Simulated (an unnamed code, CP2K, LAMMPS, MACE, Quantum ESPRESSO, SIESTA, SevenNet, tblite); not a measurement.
# Quantum ESPRESSO on Li+ PF6- in diethyl carbonate and 1,3-dioxolane at 300 K (100 atoms): settings compared

How far do other settings of Quantum ESPRESSO move the forces in Li+ PF6- in diethyl carbonate and 1,3-dioxolane at 300 K (100 atoms)? One run of the same program serves as the yardstick.

Method: the method is named at each step, in Quantum ESPRESSO 7.5.

## Step 1: The structure

The cell holds 100 atoms: 21 C, 13 O, 42 H, 3 P, 18 F and 3 Li. Its edges and angles: a = 10.579 Å, b = 10.579 Å, c = 10.579 Å, α = 90.0°, β = 90.0°, γ = 90.0°. 3 diethyl carbonate, 2 1,3-dioxolane, 3 Li+, 3 PF6- placed at random, at 1.34 g/cm³; overlaps pushed apart, then 10 ps at 550 K with stiff harmonic cages for PF6 and BF4 with UFF radii; Joung-Cheatham ions (J. Phys. Chem. B 112, 9020 (2008)); MMFF94 bonds, angles, torsions, charges and radii (Halgren, J. Comput. Chem. 17, 490 (1996)) in harmonic and 12-6 forms; charges of ions scaled by 0.8. Snapshot after 30 ps at 300 K and fixed volume.

The yardstick, on the same geometry:

| Property | Result |
| --- | --- |
| method | Kohn-Sham DFT, PBE, SSSP efficiency 1.3.0 pseudopotentials, plane waves (Quantum ESPRESSO 7.5); sssp-pbe-1.3.0-efficiency, cutoffs 60/480 Ry, Γ point |
| r.m.s. force component | 0.9783 eV/Å |
| longest force | 3.314 eV/Å |
| pressure | 3.197 GPa |
| gap (highest filled to lowest empty level) | 4.968 eV |
| time | 88 s on 4 MPI ranks of Arm Neoverse V2, shared host |
| CPU time | 5.8 min |

## Step 2: PBE, gbrv-1.5, 40/200 Ry

Method: Kohn-Sham DFT, PBE, GBRV 1.5 ultrasoft pseudopotentials, plane waves.

pw.in

```
&control
  calculation = 'scf'
  pseudo_dir = './pseudo'
  outdir = './tmp'
  disk_io = 'none'
  tprnfor = .true.
  tstress = .true.
/
&system
  ibrav = 0
  nat = 100
  ntyp = 6
  ecutwfc = 40
  ecutrho = 200
  nosym = .true.
  occupations = 'smearing'
  smearing = 'fd'
  degauss = 0.003675
/
&electrons
  conv_thr = 5.0e-07
  electron_maxstep = 100
  mixing_beta = 0.4
  mixing_mode = 'plain'
  diagonalization = 'david'
/
ATOMIC_SPECIES
C 12.011 C.upf
O 15.999 O.upf
H 1.008 H.upf
P 30.974 P.upf
F 18.998 F.upf
Li 6.940 Li.upf
CELL_PARAMETERS angstrom
10.57902 0.00000 0.00000
0.00000 10.57902 0.00000
0.00000 0.00000 10.57902
ATOMIC_POSITIONS crystal
C 0.10581 0.93968 0.11612
C 0.11143 0.03579 0.01272
O 0.19625 0.98735 0.91960
C 0.21722 0.07381 0.83156
O 0.16877 0.17966 0.82341
O 0.30568 0.03671 0.74298
C 0.31861 0.12813 0.64027
C 0.38990 0.24514 0.68470
H 0.04139 0.97140 0.19182
H 0.07044 0.85582 0.07456
H 0.20043 0.91166 0.14546
H 0.15320 0.12748 0.04356
H 0.01791 0.04536 0.96210
H 0.37334 0.08353 0.56586
H 0.22578 0.14684 0.59694
H 0.45422 0.22833 0.76033
H 0.31460 0.31356 0.70877
H 0.43660 0.28632 0.60650
C 0.70849 0.56713 0.86243
C 0.83304 0.62535 0.82822
O 0.84975 0.58342 0.70299
C 0.92136 0.48085 0.68041
O 0.96066 0.40968 0.76513
O 0.93286 0.45311 0.55714
C 0.02456 0.36206 0.52646
C 0.12682 0.41978 0.44387
H 0.62787 0.60633 0.81064
H 0.69839 0.46082 0.84464
H 0.67484 0.57599 0.96257
H 0.90243 0.59058 0.89211
H 0.82824 0.72380 0.83292
H 0.07011 0.32186 0.60992
H 0.96224 0.29614 0.46955
H 0.18682 0.48567 0.49434
H 0.08275 0.47425 0.36455
H 0.18633 0.35013 0.41012
C 0.58589 0.51947 0.43529
C 0.58179 0.65684 0.47093
O 0.49489 0.71760 0.38253
C 0.41848 0.80163 0.44553
O 0.41895 0.82662 0.55506
O 0.32604 0.83398 0.36357
C 0.21755 0.89514 0.40603
C 0.10585 0.80473 0.40684
H 0.50434 0.46699 0.45231
H 0.60528 0.50936 0.33103
H 0.66664 0.47153 0.49025
H 0.67938 0.69391 0.45735
H 0.55579 0.66103 0.57541
H 0.23541 0.92804 0.50379
H 0.20608 0.97930 0.34639
H 0.12364 0.74903 0.32562
H 0.02238 0.86626 0.38624
H 0.09204 0.74914 0.49124
C 0.58920 0.86844 0.13258
C 0.48687 0.84070 0.03988
[... 40 atom lines left out ...]
F 0.00023 0.22576 0.23507
Li 0.45762 0.87041 0.74658
Li 0.67424 0.13430 0.24939
Li 0.07172 0.32263 0.86448
K_POINTS gamma
```

Run with:

```bash
OMP_NUM_THREADS=1 mpirun -np 2 pw.x -in pw.in > output.txt
```

Log:

```text
Program PWSCF
     gamma-point specific algorithms are used
     Parallelization info
     sticks:   dense  smooth     PW     G-vecs:    dense   smooth      PW
     Min        3171    2539    636               190699   136495   17024
     Max        3178    2542    637               190706   136498   17025
     Sum        6349    5081   1273               381405   272993   34049
     bravais-lattice index     =            0
     lattice parameter (alat)  =      19.9915  a.u.
     unit-cell volume          =    7989.7449 (a.u.)^3
     number of atoms/cell      =          100
     number of atomic types    =            6
     number of electrons       =       354.00
     number of Kohn-Sham states=          212
     kinetic-energy cutoff     =      40.0000  Ry
     charge density cutoff     =     200.0000  Ry
     scf convergence threshold =      5.0E-07
     mixing beta               =       0.4000
     number of iterations used =            8  plain     mixing
     Exchange-correlation=  SLA  PW   PBX  PBC
                           (   1   4   3   4   0   0   0)
     crystal axes: (cart. coord. in units of alat)
               a(1) = (   1.000000   0.000000   0.000000 )
               a(2) = (   0.000000   1.000000   0.000000 )
               a(3) = (   0.000000   0.000000   1.000000 )
     reciprocal axes: (cart. coord. in units 2 pi/alat)
               b(1) = (  1.000000  0.000000  0.000000 )
               b(2) = (  0.000000  1.000000  0.000000 )
               b(3) = (  0.000000  0.000000  1.000000 )
     PseudoPot. # 1 for C :
     Pseudo is Ultrasoft + core correction, Zval =  4.0
     PseudoPot. # 2 for O :
     Pseudo is Ultrasoft + core correction, Zval =  6.0
     PseudoPot. # 3 for H :
     Pseudo is Ultrasoft, Zval =  1.0
     PseudoPot. # 4 for P :
     Pseudo is Ultrasoft + core correction, Zval =  5.0
     PseudoPot. # 5 for F :
     Pseudo is Ultrasoft, Zval =  7.0
     PseudoPot. # 6 for Li:
     Pseudo is Ultrasoft, Zval =  3.0
     atomic species   valence    mass     pseudopotential
     C                 4.00    12.01100     C ( 1.00)
     O                 6.00    15.99900     O ( 1.00)
     H                 1.00     1.00800     H ( 1.00)
     P                 5.00    30.97400     P ( 1.00)
     F                 7.00    18.99800     F ( 1.00)
     Li                3.00     6.94000     Li( 1.00)
     No symmetry found
   Cartesian axes
     number of k points=     1  Fermi-Dirac smearing, width (Ry)=  0.0037
                       cart. coord. in units 2pi/alat
        k(    1) = (   0.0000000   0.0000000   0.0000000), wk =   2.0000000
     Dense  grid:   190703 G-vectors     FFT dimensions: (  90,  90,  90)
     Smooth grid:   136497 G-vectors     FFT dimensions: (  81,  81,  81)
     Initial potential from superposition of free atoms
     starting charge     352.6460, renormalised to     354.0000
     Starting wfcs are  277 randomized atomic wfcs
     Self-consistent Calculation
     iteration #  1     ecut=    40.00 Ry     beta= 0.40
     total energy              =   -1675.96595790 Ry
     estimated scf accuracy    <       9.65883685 Ry
     iteration #  2     ecut=    40.00 Ry     beta= 0.40
     total energy              =   -1677.23769728 Ry
     estimated scf accuracy    <       1.06828143 Ry
     iteration #  3     ecut=    40.00 Ry     beta= 0.40
     total energy              =   -1677.23601371 Ry
     estimated scf accuracy    <       0.26470449 Ry
     iteration #  4     ecut=    40.00 Ry     beta= 0.40
     total energy              =   -1677.24474612 Ry
     estimated scf accuracy    <       0.04234978 Ry
     iteration #  5     ecut=    40.00 Ry     beta= 0.40
     total energy              =   -1677.24889875 Ry
     estimated scf accuracy    <       0.00267409 Ry
     iteration #  6     ecut=    40.00 Ry     beta= 0.40
     total energy              =   -1677.24926558 Ry
     estimated scf accuracy    <       0.00036390 Ry
     iteration #  7     ecut=    40.00 Ry     beta= 0.40
     total energy              =   -1677.24931926 Ry
     estimated scf accuracy    <       0.00005031 Ry
     iteration #  8     ecut=    40.00 Ry     beta= 0.40
     total energy              =   -1677.24932595 Ry
     estimated scf accuracy    <       0.00000848 Ry
     iteration #  9     ecut=    40.00 Ry     beta= 0.40
     total energy              =   -1677.24932744 Ry
     estimated scf accuracy    <       0.00000132 Ry
     iteration # 10     ecut=    40.00 Ry     beta= 0.40
     End of self-consistent calculation
          k = 0.0000 0.0000 0.0000 ( 17025 PWs)   bands (ev):
   -45.4298 -45.0658 -44.3126 -26.8138 -26.6548 -26.5173 -24.9803 -24.9489
   -24.8676 -24.4794 -24.4421 -24.4217 -24.3110 -24.2637 -24.0940 -24.0482
   -23.8550 -23.7231 -23.6447 -23.4756 -23.4317 -23.4170 -23.3613 -23.2838
   -23.1992 -22.9902 -21.9984 -21.7426 -21.5097 -21.1289 -20.9178 -20.8574
   -20.8411 -20.3425 -14.6902 -14.6157 -14.5577 -14.5038 -14.3080 -13.7589
   -13.5316 -13.4839 -11.6444 -11.5017 -11.4829 -11.4562 -11.1549 -11.1294
   -11.0862 -11.0289 -10.9285 -10.8843 -10.3644 -10.3418  -9.9227  -9.2389
    -8.9237  -8.9122  -8.8528  -8.7461  -8.7365  -8.6763  -8.5558  -8.5131
    -8.4870  -8.4144  -8.2913  -8.2387  -8.1548  -8.1161  -8.0677  -7.9825
    -7.9611  -7.9083  -7.8870  -7.7592  -7.7291  -7.5491  -7.4057  -7.2609
    -6.9567  -6.7303  -6.6911  -6.6203  -6.5343  -6.5034  -6.4780  -6.4104
    -6.3510  -6.3101  -6.2948  -6.2380  -6.2061  -6.0972  -6.0631  -6.0558
[...]
-2.2703  -2.2082  -2.0463  -2.0220  -1.9812  -1.8278  -1.7441  -1.6155
    -1.0970   3.8834   4.0656   4.3002   4.4466   4.9132   4.9377   5.1460
     5.1714   5.3285   5.4535   5.5042   5.6256   5.7536   5.9172   6.0221
     6.0612   6.1536   6.2170   6.3444   6.4502   6.5315   6.5731   6.6945
     6.7799   6.8742   6.9235   7.0166   7.0947   7.1939   7.3093   7.3266
     7.4118   7.4943   7.5601   7.5950
     the Fermi energy is     1.3419 ev
!    total energy              =   -1677.24932779 Ry
     estimated scf accuracy    <       0.00000012 Ry
     smearing contrib. (-TS)   =       0.00000000 Ry
     internal energy E=F+TS    =   -1677.24932779 Ry
     The total energy is F=E-TS. E is the sum of the following terms:
     one-electron contribution =   -2003.85854718 Ry
     hartree contribution      =    1125.48348239 Ry
     xc contribution           =    -399.75340877 Ry
     ewald contribution        =    -399.12085424 Ry
     convergence has been achieved in  10 iterations
     Forces acting on atoms (cartesian axes, Ry/au):
     atom    1 type  1   force =    -0.00484652    0.02463705   -0.00103096
     atom    2 type  1   force =    -0.03314556    0.02187733    0.01839093
     atom    3 type  2   force =     0.04929961    0.00052170   -0.06272147
     atom    4 type  1   force =     0.02939759    0.02492963   -0.05078107
     atom    5 type  2   force =    -0.00599000   -0.03197266    0.01270474
     atom    6 type  2   force =    -0.03472962   -0.02198501    0.02922252
     atom    7 type  1   force =     0.03040804    0.01143772   -0.00231740
     atom    8 type  1   force =    -0.11160707    0.01216746   -0.01647340
     atom    9 type  3   force =     0.01492584   -0.00320530   -0.00085164
     atom   10 type  3   force =    -0.03442282   -0.05755491   -0.01684931
     atom   11 type  3   force =     0.01163021    0.01116687    0.02178120
     atom   12 type  3   force =    -0.02629378   -0.01578803    0.00013207
[...]
atom   96 type  5   force =    -0.00693438    0.03027009    0.01131036
     atom   97 type  5   force =     0.00438242   -0.02394074    0.01343837
     atom   98 type  6   force =    -0.01564550    0.00033127   -0.01224203
     atom   99 type  6   force =     0.02231134   -0.00533470    0.00256679
     atom  100 type  6   force =    -0.00226146    0.00401065    0.01057691
     Total force =     0.664230     Total SCF correction =     0.000814
     Computing stress (Cartesian axis) and pressure
          total   stress  (Ry/bohr**3)                   (kbar)     P=       33.00
   0.00018705   0.00004988  -0.00005810           27.52        7.34       -8.55
   0.00004988   0.00035948   0.00001846            7.34       52.88        2.72
  -0.00005810   0.00001846   0.00012653           -8.55        2.72       18.61
     Message from routine punch:
     Nothing written, as per user request (disk_io='none')
```

The job ended after 71 s (2 MPI ranks of Arm Neoverse V2, shared host; peak memory 1 GiB).

Banners, paths, timers and routine set-up lines are dropped from the logs unmarked, and long logs keep their key lines alone; longer cuts are marked.

Compared with the plane-wave run:

* r.m.s. force component: 0.986 eV/Å
* r.m.s. difference of force components: 73.74 meV/Å
* longest difference of force vectors: 243.9 meV/Å
* force difference over r.m.s. force: 7.537 %
* slope of forces against the reference's: 1.005
* correlation of force components: 0.9972
* gap (highest filled to lowest empty level): 4.98 eV
* gap difference: 0.0123 eV
* pressure: 3.3 GPa
* pressure difference: 0.103 GPa

Length of the force difference by element (eV/Å):

```
element  atoms   mean   most
      C     21   0.15   0.24
      F     18  0.095   0.15
      H     42   0.14   0.23
     Li      3  0.010  0.015
      O     13  0.049   0.13
      P      3  0.024  0.032
```

Levels nearest the highest filled one (eV from it): -1.41, -1.30, -1.24, -1.17, -1.11, -0.95, -0.93, -0.88, -0.73, -0.65, -0.52, 0.00, 4.98, 5.16, 5.40, 5.54, 6.01, 6.03, 6.24, 6.27, 6.43, 6.55, 6.60, 6.72.

The surroundings of H63, picked at random, nearest first, numbered as they follow in the input and with coordinates relative to it.

```
atom      x      y      z  distance (Å)     Fx     Fy  Fz (eV/Å)
 H63   0.00   0.00   0.00          0.00  -1.25   0.11       0.12
 C56   0.90  -0.42  -0.39          1.07  -0.44  -2.18       0.22
 H62   0.84  -1.50  -0.56          1.81  -0.44   0.11      -0.13
 O57   1.23   0.27  -1.62          2.05  -1.09  -1.37       0.57
 C55   1.99  -0.12   0.59          2.08   2.03  -0.50      -0.54
 H75  -0.06   2.00   0.95          2.21  -0.48  -1.73      -0.86
 H11  -2.13   0.34   0.73          2.27   0.30   0.29       0.56
 H60   1.72  -0.16   1.65          2.39  -0.24   0.16       0.07
 O59   2.36   1.19   0.15          2.65  -0.05   0.48      -0.58
```

Forces lie 7.5 % from the reference's, at 0.41 times its CPU time (on 2 against 4 cores).

## Step 3: PBE, sssp-1.3.0-efficiency, 60/480 Ry, paro

Method: Kohn-Sham DFT, PBE, SSSP efficiency 1.3.0 pseudopotentials, plane waves.

The pseudopotential files are exchanged too: ./pseudo now holds the set sssp-pbe-1.3.0-efficiency.

pw.in: that of step 2 with these lines changed.

```diff
@@ -12,4 +12,4 @@
   ntyp = 6
-  ecutwfc = 40
-  ecutrho = 200
+  ecutwfc = 60
+  ecutrho = 480
   nosym = .true.
@@ -24,3 +24,3 @@
   mixing_mode = 'plain'
-  diagonalization = 'david'
+  diagonalization = 'paro'
 /
```

Run with:

```bash
OMP_NUM_THREADS=1 mpirun -np 4 pw.x -in pw.in > output.txt
```

Log:

```text
[banner, memory and clock lines left out]
Program PWSCF
     gamma-point specific algorithms are used
     one sub-group per band group will be used
     bravais-lattice index     =            0
     lattice parameter (alat)  =      19.9915  a.u.
     unit-cell volume          =    7989.7449 (a.u.)^3
     number of atoms/cell      =          100
     number of atomic types    =            6
     number of electrons       =       354.00
[... lines left out ...]
     scf convergence threshold =      5.0E-07
[... lines left out ...]
     number of k points=     1  Fermi-Dirac smearing, width (Ry)=  0.0037
[... lines left out ...]
     total energy              =   -1939.51720633 Ry
[... lines left out ...]
     total energy              =   -1940.67837776 Ry
[... lines left out ...]
     total energy              =   -1940.66781840 Ry
[... lines left out ...]
     total energy              =   -1940.68876104 Ry
[... lines left out ...]
     total energy              =   -1940.68876230 Ry
[... lines left out ...]
   -45.4157 -45.0562 -44.3018 -26.8162 -26.6573 -26.5202 -24.9778 -24.9469
   -24.8657 -24.4793 -24.4411 -24.4201 -24.3108 -24.2620 -24.1259 -24.0480
   -23.8916 -23.7228 -23.6766 -23.4767 -23.4331 -23.4310 -23.3616 -23.2847
[...]
6.0632   6.1579   6.2219   6.3469   6.4541   6.5350   6.5758   6.6986
     6.7829   6.8786   6.9286   7.0224   7.1005   7.1990   7.3146   7.3313
     7.4161   7.4996   7.5634   7.5975
     the Fermi energy is     1.3458 ev
!    total energy              =   -1940.68876241 Ry
     estimated scf accuracy    <       0.00000006 Ry
     smearing contrib. (-TS)   =       0.00000000 Ry
     internal energy E=F+TS    =   -1940.68876241 Ry
     The total energy is F=E-TS. E is the sum of the following terms:
     one-electron contribution =   -1994.77856806 Ry
     hartree contribution      =    1124.30545786 Ry
     xc contribution           =    -418.00993877 Ry
     ewald contribution        =    -399.12085352 Ry
     one-center paw contrib.   =    -253.08485992 Ry
     convergence has been achieved in  10 iterations
     Forces acting on atoms (cartesian axes, Ry/au):
     atom    1 type  1   force =    -0.00533836    0.01796164    0.00053377
     atom    2 type  1   force =    -0.03429542    0.02591657    0.01761668
     atom    3 type  2   force =     0.04806080    0.00194604   -0.06169421
[...]
atom   99 type  6   force =     0.02181373   -0.00521901    0.00231557
     atom  100 type  6   force =    -0.00237200    0.00387869    0.01014700
     Total force =     0.659073     Total SCF correction =     0.000314
     Computing stress (Cartesian axis) and pressure
          total   stress  (Ry/bohr**3)                   (kbar)     P=       32.00
   0.00018262   0.00005379  -0.00005945           26.86        7.91       -8.74
   0.00005379   0.00035421   0.00001656            7.91       52.11        2.44
  -0.00005945   0.00001656   0.00011571           -8.74        2.44       17.02
     Message from routine punch:
     Nothing written, as per user request (disk_io='none')
```

The job ended after 3.1 min (4 MPI ranks; peak memory 3.1 GiB; 12 min of CPU time).

Against the reference:

* r.m.s. force component: 0.9784 eV/Å
* r.m.s. difference of force components: 0.205 meV/Å
* longest difference of force vectors: 0.996 meV/Å
* force difference over r.m.s. force: 0.021 %
* slope of forces against the reference's: 1
* correlation of force components: 1
* gap (highest filled to lowest empty level): 4.968 eV
* gap difference: 0.0001 eV
* pressure: 3.2 GPa
* pressure difference: 0.0024 GPa
* energy less the same-level run's: 0 meV/atom
* r.m.s. force difference from the same-level run: 0.205 meV/Å

Against the first run (7.5 %), the force difference from the reference is 0.021 %, at 5.2 times the CPU time (on 4 against 2 cores).

The run ends at a pressure of 3.20 GPa, with forces up to 3.3 eV/Å.

## Step 4: The ladder

Differences are against the plane-wave reference, forces as r.m.s. over components; share is that over the reference's r.m.s. force, slope the least-squares factor from reference forces to these. Total energies of different programs have different zeros and aren't compared.

```
                                           run  Δ force, r.m.s. (meV/Å)  share (%)  slope  Δ pressure (GPa)  Δ gap (eV)  cores  CPU time  memory (GiB)
                                     reference                        -          -      -                 -           -      4   5.8 min           3.1
                   QE PBE, gbrv-1.5, 40/200 Ry                     73.7       7.54  1.005             0.103      0.0123      2   2.4 min           1.0
QE PBE, sssp-1.3.0-efficiency, 60/480 Ry, paro                    0.205      0.021  1.000            0.0024      1.0e-4      4    12 min           3.1
```

CPU time is summed over cores on a shared host, where runs went side by side, so it is rough. Symmetry, cutoffs, thresholds, outputs and thread counts weren't matched or tuned between programs; memory under MPI is the largest rank's times the ranks.

Within one program, basis, potentials and functional, energies share a zero. Each run against its twin at the usual cutoff or grid and solver:

```
                                           run                              twin  Δ energy (meV/atom)  Δ force, r.m.s. (meV/Å)  CPU time over the twin's
QE PBE, sssp-1.3.0-efficiency, 60/480 Ry, paro  sssp-1.3.0-efficiency, 60/480 Ry                    0                    0.205                       2.1
```

## Step 5: Summary of results

| Quantity | Value |
| --- | --- |
| nearest in forces | QE PBE, sssp-1.3.0-efficiency, 60/480 Ry, paro, 0.021 % |
| its CPU time | 12 min |

**Reading.** PBE on plane waves or a grid with other potentials, cutoffs or grids differs from the reference by 7.5 % (QE PBE, gbrv-1.5, 40/200 Ry) of the r.m.s. force; potentials, valence shells or grid differ, and the table alone doesn't part them. With the reference's own potentials and cutoffs, another solver or threshold moves forces by 0.021 % (QE PBE, sssp-1.3.0-efficiency, 60/480 Ry, paro). One electronic-structure run takes under half the reference's CPU time: QE PBE, gbrv-1.5, 40/200 Ry, at 7.5 % in 2.4 min against 5.8 min. PBE gaps agree with the reference's 4.97 eV within 0.013 eV. The reference's pressure holds the uncorrected Pulay stress of its 60 Ry basis, so small pressure differences, and their order, may be the reference's own error. The network of contacts between molecules at the start is that of the classical potential that made the cell, and needn't be the one that DFT or experiment would give. The reference's stress is far from hydrostatic: its diagonal is 2.7, 5.2, 1.7 GPa, compression counted positive. The reference's PBE has no dispersion term, which matters for the binding between molecules or layers. The density was typed from a rule of thumb and may lie off the real one at this temperature. The electronic-structure runs sample only Γ, in a cell whose shortest periodic width is 11 Å.

[Also dropped from logs without a mark: logging warnings of Python, and SIESTA's first energy breakdown and zero terms.]

[Logs are printed without paths, hosts, clocks, repeated set-up lines and the standing remarks that a program may print on its own settings, such as how far it seeks lower states.]

[Hosts, paths, dates, database ids (printed as entryN), source tags and the programs' standing remarks are cut or masked in the printed files.]

[The MMFF94 radii named for the starting cell were scaled by 0.96; in molecules described by MMFF94, hydrogen bound to N, O or S took a small fixed 12-6 site in their place.]
